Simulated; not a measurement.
# ZnF2 (P4_2/mnm): G0W0 on DFT+U starts

Wanted: the sensitivity of G0W0 for ZnF2 (P4_2/mnm) to the U on Zn d.

Calculated with an electronic-structure code; G0W0 on a series of starts, plane waves, PAW.

**1. The structure**

The structure is tetragonal, space group P4_2/mnm (No. 136). The conventional cell has a = 4.705 Å, b = 4.705 Å, c = 3.134 Å, α = 90.00°, β = 90.00°, γ = 90.00°. Zn has 6 F at 2.01 to 2.05 Å nearest. Nearest to F lie 3 Zn at 2.01 to 2.05 Å. Farther neighbours and most contacts between anions are not listed.

As a file:

```cif
data_structure
_symmetry_space_group_name_H-M 'P4_2/mnm'
_symmetry_Int_Tables_number 136
_cell_length_a 4.7048
_cell_length_b 4.7048
_cell_length_c 3.1338
_cell_angle_alpha 90.000
_cell_angle_beta 90.000
_cell_angle_gamma 90.000
_cell_volume 69.37
loop_
_atom_site_label
_atom_site_type_symbol
_atom_site_symmetry_multiplicity
_atom_site_Wyckoff_symbol
_atom_site_fract_x
_atom_site_fract_y
_atom_site_fract_z
_atom_site_occupancy
Zn1 Zn 2 a 0.00000 0.00000 0.00000 1
F1 F 4 f 0.30240 0.30240 0.00000 1
```

The cell and positions come from the Crystallography Open Database and are kept as given unless a step says otherwise. The default PAW set here is soft_2. Its files were made with PBE.

**2. Start LDA**

Now the one-shot GW correction: screening in the RPA, then the self-energy of the levels asked for.

This step: G0W0 on LDA, plane waves, PAW.

input.yaml

```yaml
crystal:
  lattice:
    - [4.7048, 0.0, 0.0]
    - [0.0, 4.7048, 0.0]
    - [0.0, 0.0, 3.1338]
  atoms:
    - { symbol: Zn, position: [0.0, 0.0, 0.0] }
    - { symbol: Zn, position: [0.5, 0.5, 0.5] }
    - { symbol: F, position: [0.3024, 0.3024, 0.0] }
    - { symbol: F, position: [0.1976, 0.8024, 0.5] }
    - { symbol: F, position: [0.6976, 0.6976, 0.0] }
    - { symbol: F, position: [0.8024, 0.1976, 0.5] }
kpoints:
  mp_grid: { grid: [4, 4, 4] }
hamiltonian:
  xc: lda
scf:
  occupations: { method: fixed }
gw:
  n_empty_bands: 289
  ecut_chi: 150
  qp_bands: [v2, c2]
  qp_kpoints: band_edges
  screening: { model: contour_deformation }
```

On the command line:

```
$ dft run input.yaml --threads 3 --pin off --max-ram 64512MiB --backend cuda --events-out ev --progress --plain --runs-dir out --devices 1 --max-vram 24GiB  # rebuilt from the run's record
```

Numbers of over 12 decimals in the logs are rounded to 6 here.

The log of the run:

```text
GPUs: using 1 of 1 available (devices: 1).
Engine: dft, x86_64-unknown-linux-gnu
Pseudopotentials: kind: paw
Pseudopotential: Zn, paw, valence charge 12, recommended cutoff 420 eV (normal), Zn.paw
Pseudopotential: F, paw, valence charge 7, recommended cutoff 420 eV (normal), F.paw
Functional definition: SPW92
  exchange = slater_x
  correlation = pw_c
device memory: the entry about to start is reckoned to put 0.8 GiB on a device that reports 46.1 GiB free (of which the cap on the GPU budget leaves the run 24.0 GiB)
GPU FFT provider: cuFFT
GPU libraries: cuBLAS 13.8.2, cuFFT 12.4.0, cuSOLVER 12.3.4
Crystal: 6 atoms, lattice volume = 69.367 Å³
Basis set: ecut = 420 eV, 1379 PW (Γ)
Bands: 32, of which v1, the nominal top of the filled ones, is band 26 counted from 1 (25 counted from 0)
Symmetry: 16 space group operations
Space group: P42/mnm (ITA 136), of the structure as read, at distance tolerance 4.1e-5 Å
k-points: 18 of 64
Non-local potential: Zn, projectors of the file, l = 0: 2, l = 1: 2, l = 2: 3, l = 3: 1
Non-local potential: F, projectors of the file, l = 0: 2, l = 1: 2, l = 2: 1
PAW form: soft (Blöchl's): semilocal exchange-correlation on the pseudo side does not see the compensation charge
PAW frozen core: Zn, regenerated for the run's functional, and the local potential with it (the file was generated under x = pbe(κ = 0.804, μ = 0.219515), c = pbe(β = 0.066725))
PAW frozen core: F, regenerated for the run's functional, and the local potential with it (the file was generated under x = pbe(κ = 0.804, μ = 0.219515), c = pbe(β = 0.066725))
PAW one-centre angular grid: Zn, 590 points (default); XC on 64 Gauss nodes
PAW one-centre angular grid: F, 110 points (default); XC on 64 Gauss nodes
Initial density: superposition of atomic densities (neutral atoms: chi_scale 0, normalization atom), corrected by the library's trained network
Initial wavefunctions: pseudopotential atomic-orbital guess
GPU buffer pool allocated for 24576 grid points (all kernels)
GPU transforms: local potential and band sums: pruned to the plane-wave sphere, on 32×32×24
Functional: x = slater, c = lda
SCF iter   1: F=—  HF=-9670.290959 eV  |F-HF|=—  |Δ(HF+E_count)|=         —  Δρ=2.31e-2  dr2=2.49e-1  ethr=1.77e-3  ⟨swp⟩=5.1  Hψ=2149  notcnv=0  defer=68
preconditioner: auto → Resta (q_TF=auto, 2.600 Å⁻¹)  ε∞=5.2  [insulator: Δε(μ)=3.159 eV  Ē_g=15.772 eV  n_scr=18 (ndim 8)  ℏωp=32.2 eV  f_vac=0.119  ε∞_Penn≈5.2]
SCF iter   2: F=—  HF=-9670.217198 eV  |F-HF|=—  |Δ(HF+E_count)|=   7.38e-2  Δρ=4.72e-3  dr2=5.34e-3  ethr=4.79e-4  ⟨swp⟩=2.6  Hψ=1170  notcnv=0  defer=72
SCF iter   3: F=—  HF=-9670.216006 eV  |F-HF|=—  |Δ(HF+E_count)|=   1.19e-3  Δρ=2.43e-3  dr2=2.10e-3  ethr=1.03e-5  ⟨swp⟩=2.0  Hψ=576  notcnv=0  defer=72
SCF iter   4: F=—  HF=-9670.215412 eV  |F-HF|=—  |Δ(HF+E_count)|=   5.94e-4  Δρ=2.65e-4  dr2=2.64e-5  ethr=4.04e-6  ⟨swp⟩=2.8  Hψ=835  notcnv=0  defer=44
SCF iter   5: F=—  HF=-9670.215430 eV  |F-HF|=—  |Δ(HF+E_count)|=   1.78e-5  Δρ=1.40e-4  dr2=9.81e-6  ethr=5.07e-8  ⟨swp⟩=2.0  Hψ=936  notcnv=0  defer=36
SCF iter   6: F=—  HF=-9670.215424 eV  |F-HF|=—  |Δ(HF+E_count)|=   5.77e-6  Δρ=3.86e-5  dr2=7.79e-7  ethr=1.89e-8  ⟨swp⟩=2.0  Hψ=936  notcnv=0  defer=36
SCF iter   7: F=-9670.215424 eV  HF=-9670.215424 eV  |F-HF|=8.83e-9  |Δ(HF+E_count)|=   6.54e-8  Δρ=6.61e-6  dr2=4.50e-8  ethr=1.92e-10  ⟨swp⟩=7.6  Hψ=1919  notcnv=0
SCF 1 converged in 7 iterations: F = -9670.215424 eV  dr2 = 4.50e-8
[...]
device memory: the entry about to start is reckoned to put 0.9 GiB (of the 0.9 GiB reckoned in all, the device holds 0.1 GiB already) on a device that reports 46.0 GiB free (of which the cap on the GPU budget leaves the run 23.9 GiB)
NSCF: frozen V_eff on 18 k-points, pencils in batches of 32, up to order 128
[...]
device memory: the entry about to start is reckoned to put 4.2 GiB on a device that reports 46.1 GiB free (of which the cap on the GPU budget leaves the run 24.0 GiB)
NSCF: frozen V_eff on 18 k-points
G₀W₀ screening: q 1/18
[... further progress lines ...]
SCF converged after 7 iterations
Free energy (F): -9670.215424 eV
Harris-Foulkes:  -9670.215424 eV  (|F-HF|=8.83e-9)
Internal energy: -9670.215424 eV  (E = F + TS)
E sigma→0 (E₀):  -9670.215424 eV
Fermi energy:    3.270610 eV
--- Per-component energies (eV) ---
  E_band       = -125.262272
  E_kinetic    = 1080.829526
  E_local      = -5763.225554  (includes V_loc(G=0)·N_el)
  E_nonlocal   = 1556.941708
  E_hartree    = 2299.601878
  E_xc         = -577.086838
  E_vxc        = -503.776546  (∫ρ·V_xc dr)
  E_paw        = -4280.892856  (= ΣΔE_a)
  E_vpaw       = -1095.251524  (= ΣTr[D̂ρ^β])
  E_aug_tail   = 0.007295  (compensation charges beyond the density's cutoff)
  E_ewald      = -3989.957871
  E_core_change = 3.567290  (= ΣΔE_core)
  E_smearing   = -0.000000  (= −TS)
  E_closure    = -0.000000  (closes the sum)
  Σ components = -9670.215424   (vs F -9670.215424, Δ=0.00e0)
--- Band table (eV; the first three rows and the last of 18) ---
  k-point 0: bands = [... 22 lower, 2.1654, 2.9080, 2.9080, 3.2706, 6.6096, 12.4580, 12.6669, 12.6669, ... 2 higher]
  k-point 1: bands = [... 22 lower, 1.9032, 2.3569, 2.3569, 2.7997, 8.4333, 12.6200, 14.1555, 14.1555, ... 2 higher]
  k-point 2: bands = [... 22 lower, 1.9349, 1.9349, 1.9837, 1.9837, 11.3624, 11.3624, 14.9180, 14.9180, ... 2 higher]
  k-point 17: bands = [... 22 lower, 1.9872, 1.9872, 2.4717, 2.4717, 11.1674, 11.1674, 14.5073, 14.5073, ... 2 higher]
--- G₀W₀: contour deformation, 6 samples at zero and on the imaginary axis and 2 off it, 64 q-points, 289 empty bands' worth ---
  eigenvalues of the whole cell's RPA ε∞ on this k-mesh (on a slab, of 1 + 4πα/V) = 2.5550, 2.5550, 2.6894; static W/v taken at q = 0 is 0.381576
  bands read: the sum over 315 bands ends inside a degenerate multiplet in 11 slots, whose members it reads at an even weight; the widest, k=2: bands 315 to 316 (counted from 1) at 1/2 each
  gw.qp_kpoints: band_edges: 16 of 18 stored k-points solved, in 1 pass; an edge of the gap read off the rows below is read off those points alone
    valence top: of the k-points left out ik 16 came nearest to being solved in a further pass, in band 25 (counted from 1, as in the quasiparticle table): it holds the edge there only if its correction is more favourable than any solved in that band by at least 0.685 eV; those differ by 0.207 eV
    conduction bottom: of the k-points left out ik 16 came nearest to being solved in a further pass, in band 27 (counted from 1, as in the quasiparticle table): it holds the edge there only if its correction is more favourable than any solved in that band by at least 4.111 eV; those differ by 0.672 eV
    ik  band        ε_KS         Σx   Σc(E_QP)       V_xc       Z   E_QP_lin       E_QP  E_QP is
     0    25      2.9080   -42.0228     6.6694   -33.1750  0.7814     0.6657     0.7296  root
     0    26      3.2706   -43.9442     6.6910   -35.0285  0.7857     0.9829     1.0459  root
     0    27      6.6096    -9.9021    -3.8126   -15.2977  0.8568     8.2087     8.1926  root
     0    28     12.4580   -12.6130    -4.7953   -19.6404  0.8119    14.7673    14.6901  root
     1    25      2.3569   -40.9518     6.6442   -32.1156  0.7791     0.0966     0.1649  root
     1    26      2.7997   -43.4746     6.7225   -34.4634  0.7843     0.4376     0.5111  root
     1    27      8.4333   -12.1662    -3.6320   -17.5365  0.8415    10.1942    10.1715  root
     1    28     12.6200   -12.9288    -4.8256   -20.0623  0.8101    15.0106    14.9279  root
     2    25      1.9837   -42.4248     6.8128   -33.3127  0.7784    -0.3966    -0.3157  root
     2    26      1.9837   -42.4248     6.8128   -33.3127  0.7784    -0.3966    -0.3157  root
     2    27     11.3624   -12.7751    -4.2940   -19.1974  0.8226    13.5428    13.4906  root
     2    28     11.3624   -12.7751    -4.2940   -19.1974  0.8226    13.5428    13.4906  root
     3    25      2.8737   -41.8039     6.6524   -32.9821  0.7812     0.6406     0.7042  root
     3    26      3.1190   -43.3433     6.6688   -34.4753  0.7844     0.8573     0.9198  root
[...]
14    28     11.4818   -11.6536    -4.5971   -18.4103  0.8289    13.6949    13.6415  root
    15    25      2.8893   -42.0928     6.6796   -33.2224  0.7815     0.6337     0.6986  root
    15    26      2.8893   -42.0928     6.6796   -33.2224  0.7815     0.6337     0.6986  root
    15    27     10.1716   -13.2554    -4.0676   -19.3085  0.8278    12.1985    12.1572  root
    15    28     10.1716   -13.2554    -4.0676   -19.3085  0.8278    12.1985    12.1572  root
```

Wall time 10 s (1 × NVIDIA H100 80GB HBM3 (shared by 3 runs) with 3 threads of AMD EPYC 7R13 (Zen 3), shared host); peak memory 1.5 GiB; 19 s of CPU time.

This step gave:

```yaml
bands_summed: 315
rpa_eps_infinity_on_this_mesh_eigenvalues: 2.555, 2.555, 2.689
plane_waves_in_the_screening_matrix: 291
q_points_in_the_mesh: 64
g0w0_gap_on_the_mesh: 7.094 eV
k_of_the_valence_top: 0, -0.5, -0.5
k_of_the_conduction_bottom: 0, 0, 0
starting_gap_on_the_mesh: 3.339 eV
z_at_the_valence_top: 0.7842
z_at_the_conduction_bottom: 0.8568
least_direct_g0w0_gap_on_the_computed_points: 7.147 eV
```

The gap on the mesh goes from 3.34 eV to 7.09 eV, a correction of +3.75 eV, though a band edge has moved to another state.

**3. Start LDA+U(Zn-d,2)**

A Hubbard term shifts the chosen shell in the start, and with it the screening and the orbitals.

This step: G0W0 on LDA+U, plane waves, PAW.

input.yaml, as its differences from that of step 2:

```diff
@@ -16,2 +16,3 @@
   xc: lda
+  hubbard: { sites: [{ species: Zn, l: d, u_eff: 2.0 }] }
 scf:
```

The log of the run:

```text
Zn: projections on atomic orbitals take those of the free atom [Ar] 3d10 4s2, of charge +0.00 (hamiltonian.pseudopotentials.projection_atoms); the dataset's partial waves leave at most 6.8e-7 of an orbital's norm unspanned inside its sphere
F: projections on atomic orbitals take those of the free atom [He] 2s2 2p5, of charge +0.00 (hamiltonian.pseudopotentials.projection_atoms); the dataset's partial waves leave at most 1.6e-8 of an orbital's norm unspanned inside its sphere
GPUs: using 1 of 1 available (devices: 1).
[...]
GPU FFT provider: cuFFT
GPU libraries: cuBLAS 13.8.2, cuFFT 12.4.0, cuSOLVER 12.3.4
Crystal: 6 atoms, lattice volume = 69.367 Å³
Basis set: ecut = 420 eV, 1379 PW (Γ)
Bands: 32, of which v1, the nominal top of the filled ones, is band 26 counted from 1 (25 counted from 0)
[... 1 set-up line left out ...]
[...]
k-points: 18 of 64
[...]
GPU buffer pool allocated for 24576 grid points (all kernels)
[...]
Occupation matrices written to <dir>
[...]
0    25      2.5810   -39.7600     6.2956   -31.6147  0.7828     0.6889     0.7312  root
     0    26      2.8736   -41.9924     6.3146   -33.8200  0.7879     0.9757     1.0157  root
     0    27      6.6105    -9.8879    -3.7997   -15.2904  0.8587     8.2294     8.2134  root
     0    28     12.4575   -12.5723    -4.7681   -19.6080  0.8153    14.8014    14.7251  root
     1    25      2.0767   -36.8071     6.1821   -28.8188  0.7775     0.2277     0.2706  root
     1    26      2.3833   -41.1930     6.2892   -33.0065  0.7867     0.4411     0.4860  root
     1    27      8.4335   -12.1395    -3.6203   -17.5209  0.8434    10.2172    10.1946  root
     1    28     12.6212   -12.9137    -4.7925   -20.0501  0.8132    15.0443    14.9651  root
[...]
15    25      2.5582   -39.8121     6.3020   -31.6506  0.7829     0.6558     0.6986  root
    15    26      2.5582   -39.8121     6.3020   -31.6506  0.7829     0.6558     0.6986  root
    15    27     10.1658   -13.1539    -4.0630   -19.2396  0.8302    12.2283    12.1885  root
    15    28     10.1658   -13.1539    -4.0630   -19.2396  0.8302    12.2283    12.1885  root
[key lines of the parts left out:]
SCF converged after 9 iterations
Free energy (F): -9670.195765 eV
Fermi energy:    2.881802 eV
```

The job ended after 18 s (1 × NVIDIA H100 80GB HBM3 (shared by 3 runs) with 3 threads; peak memory 1.5 GiB; 27 s of CPU time).

This step gave:

```
bands summed                                 : 315
RPA ε∞ on this mesh (eigenvalues)            : 2.529, 2.529, 2.664
plane waves in the screening matrix          : 291
q-points in the mesh                         : 64
G0W0 gap on the mesh                         : 7.111 eV
k of the valence top                         : 0, -0.5, -0.5
k of the conduction bottom                   : 0, 0, 0
starting gap on the mesh                     : 3.729 eV
Z at the valence top                         : 0.7859
Z at the conduction bottom                   : 0.8587
least direct G0W0 gap on the computed points : 7.198 eV
```

Against the run with 4×4×4 mesh, 289 empty bands, screening to 150 eV on LDA, the gap moves by +0.017 eV, while the start moved by +0.39 eV.

**4. Start LDA+U(Zn-d,6)**

input.yaml, as its differences from that of step 3:

```diff
@@ -16,3 +16,3 @@
   xc: lda
-  hubbard: { sites: [{ species: Zn, l: d, u_eff: 2.0 }] }
+  hubbard: { sites: [{ species: Zn, l: d, u_eff: 6.0 }] }
 scf:
```

The log of the run:

```text
[...]
GPUs: using 1 of 1 available (devices: 1).
[...]
GPU FFT provider: cuFFT
GPU libraries: cuBLAS 13.8.2, cuFFT 12.4.0, cuSOLVER 12.3.4
Crystal: 6 atoms, lattice volume = 69.367 Å³
Basis set: ecut = 420 eV, 1379 PW (Γ)
Bands: 32, of which v1, the nominal top of the filled ones, is band 26 counted from 1 (25 counted from 0)
[... 1 set-up line left out ...]
[...]
k-points: 18 of 64
[...]
2    28     11.3658   -12.7459    -4.2315   -19.1769  0.8284    13.6145    13.5653  root
[...]
16    25      2.0044   -34.3724     5.9402   -26.7905  0.7772     0.3287     0.3628  root
    16    26      2.0044   -34.3724     5.9402   -26.7905  0.7772     0.3287     0.3628  root
    16    27     10.7186   -12.3843    -4.2895   -18.8293  0.8342    12.9191    12.8740  root
    16    28     10.7186   -12.3843    -4.2895   -18.8293  0.8342    12.9191    12.8740  root
[key lines of the parts left out:]
SCF converged after 9 iterations
Free energy (F): -9670.162788 eV
Fermi energy:    2.452523 eV
```

It took 24 s on 1 × NVIDIA H100 80GB HBM3 (shared by 3 runs) with 3 threads; peak memory 1.5 GiB; 39 s of CPU time.

Numbers from this step:

```yaml
bands_summed: 315
rpa_eps_infinity_on_this_mesh_eigenvalues: 2.492, 2.492, 2.627
plane_waves_in_the_screening_matrix: 291
g0w0_gap_on_the_mesh: 7.263 eV
k_of_the_valence_top: 0, -0.5, -0.5
k_of_the_conduction_bottom: 0, 0, 0
starting_gap_on_the_mesh: 4.160 eV
least_direct_g0w0_gap_on_the_computed_points: 7.388 eV
```

Against the run with 4×4×4 mesh, 289 empty bands, screening to 150 eV on LDA+U(Zn-d,2), the gap moves by +0.15 eV, while the start moved by +0.43 eV.

**5. Start LDA+U(Zn-d,8)**

input.yaml, as its differences from that of step 4:

```diff
@@ -16,3 +16,3 @@
   xc: lda
-  hubbard: { sites: [{ species: Zn, l: d, u_eff: 6.0 }] }
+  hubbard: { sites: [{ species: Zn, l: d, u_eff: 8.0 }] }
 scf:
```

The log of the run:

```text
[...]
GPUs: using 1 of 1 available (devices: 1).
[...]
GPU FFT provider: cuFFT
GPU libraries: cuBLAS 13.8.2, cuFFT 12.4.0, cuSOLVER 12.3.4
Crystal: 6 atoms, lattice volume = 69.367 Å³
Basis set: ecut = 420 eV, 1379 PW (Γ)
Bands: 32, of which v1, the nominal top of the filled ones, is band 26 counted from 1 (25 counted from 0)
[... 1 set-up line left out ...]
[...]
k-points: 18 of 64
[...]
1    28     12.6240   -12.8805    -4.7263   -20.0225  0.8188    15.1161    15.0396  root
[...]
16    25      1.9381   -33.6799     5.8956   -26.1474  0.7769     0.2674     0.3012  root
    16    26      1.9381   -33.6799     5.8956   -26.1474  0.7769     0.2674     0.3012  root
    16    27     10.7181   -12.3623    -4.2777   -18.8140  0.8354    12.9371    12.8922  root
    16    28     10.7181   -12.3623    -4.2777   -18.8140  0.8354    12.9371    12.8922  root
[key lines of the parts left out:]
SCF converged after 9 iterations
Free energy (F): -9670.148716 eV
Fermi energy:    2.315775 eV
```

It took 26 s on 1 × NVIDIA H100 80GB HBM3 (shared by 3 runs) with 3 threads; peak memory 1.5 GiB; 40 s of CPU time.

This step gave:

- bands summed: 315
- RPA ε∞ on this mesh (eigenvalues): 2.478, 2.478, 2.613
- plane waves in the screening matrix: 291
- G0W0 gap on the mesh: 7.367 eV
- k of the valence top: 0, -0.5, -0.5
- k of the conduction bottom: 0, 0, 0
- starting gap on the mesh: 4.297 eV
- least direct G0W0 gap on the computed points: 7.511 eV

Against the run with 4×4×4 mesh, 289 empty bands, screening to 150 eV on LDA+U(Zn-d,6), the gap moves by +0.10 eV, while the start moved by +0.14 eV.

**6. The series**

All with 4×4×4 mesh, 289 empty bands, screening to 150 eV. Times are wall times on 1 × NVIDIA H100 80GB HBM3 (shared by 3 runs) with 3 threads of AMD EPYC 7R13 (Zen 3), shared host, good to a factor of about two.

```csv
U on Zn d (eV),starting gap (eV),G0W0 gap (eV),shift (eV),mean RPA ε∞,time
0,3.34,7.09,+3.75,2.60,10 s
2,3.73,7.11,+3.38,2.57,18 s
6,4.16,7.26,+3.10,2.54,24 s
8,4.30,7.37,+3.07,2.52,26 s
```

**7. Outcome**

- LDA: start 3.34 eV, G0W0 7.09 eV
- LDA+U(Zn-d,2): start 3.73 eV, G0W0 7.11 eV
- LDA+U(Zn-d,6): start 4.16 eV, G0W0 7.26 eV
- LDA+U(Zn-d,8): start 4.30 eV, G0W0 7.37 eV
- known limits: not at the basis limit; d shell near the gap, gap tends to lie low; coarse k mesh

**Reading.** From 0 to 8 eV the starting gap changes by +0.96 eV and the G0W0 gap by +0.27 eV, while the mean ε∞ goes from 2.60 to 2.52. The correction stays positive over the whole series, so no start here reproduces itself. Bands and cutoff are finite, so the gap is not at the basis limit. The miss can reach some tenths of an eV and take either sign; the mesh is an error of its own. The 4×4×4 mesh is coarse for this cell (its supercell is 13 Å along the shortest edge). The RPA ε∞ on it, from the LDA start, is 2.55 and 2.69; such meshes misread the long-range screening, most where the gap is narrow. A d shell, filled or nearly so, lies near the gap. One-shot GW converges very slowly in bands there, not always from below, and on a semilocal start the gap tends to come out low; starts rich in exact exchange can overshoot instead.

[Paths, hosts, dates, memory and timing lines, banners, echoed tables and standing remarks are left out of the program output.]

[Logs are printed without paths, hosts, clocks, repeated set-up lines and the standing remarks that a program may print on its own settings, such as how far it seeks lower states.]

[Runs of the session that timed out or met a known fault of the program may be left out.]

[Cells called generated may have been cut or substituted from an entry of the Crystallography Open Database or the Materials Project.]

[Hosts, paths, dates, database ids (printed as entryN), source tags and the programs' standing remarks are cut or masked in the printed files.]
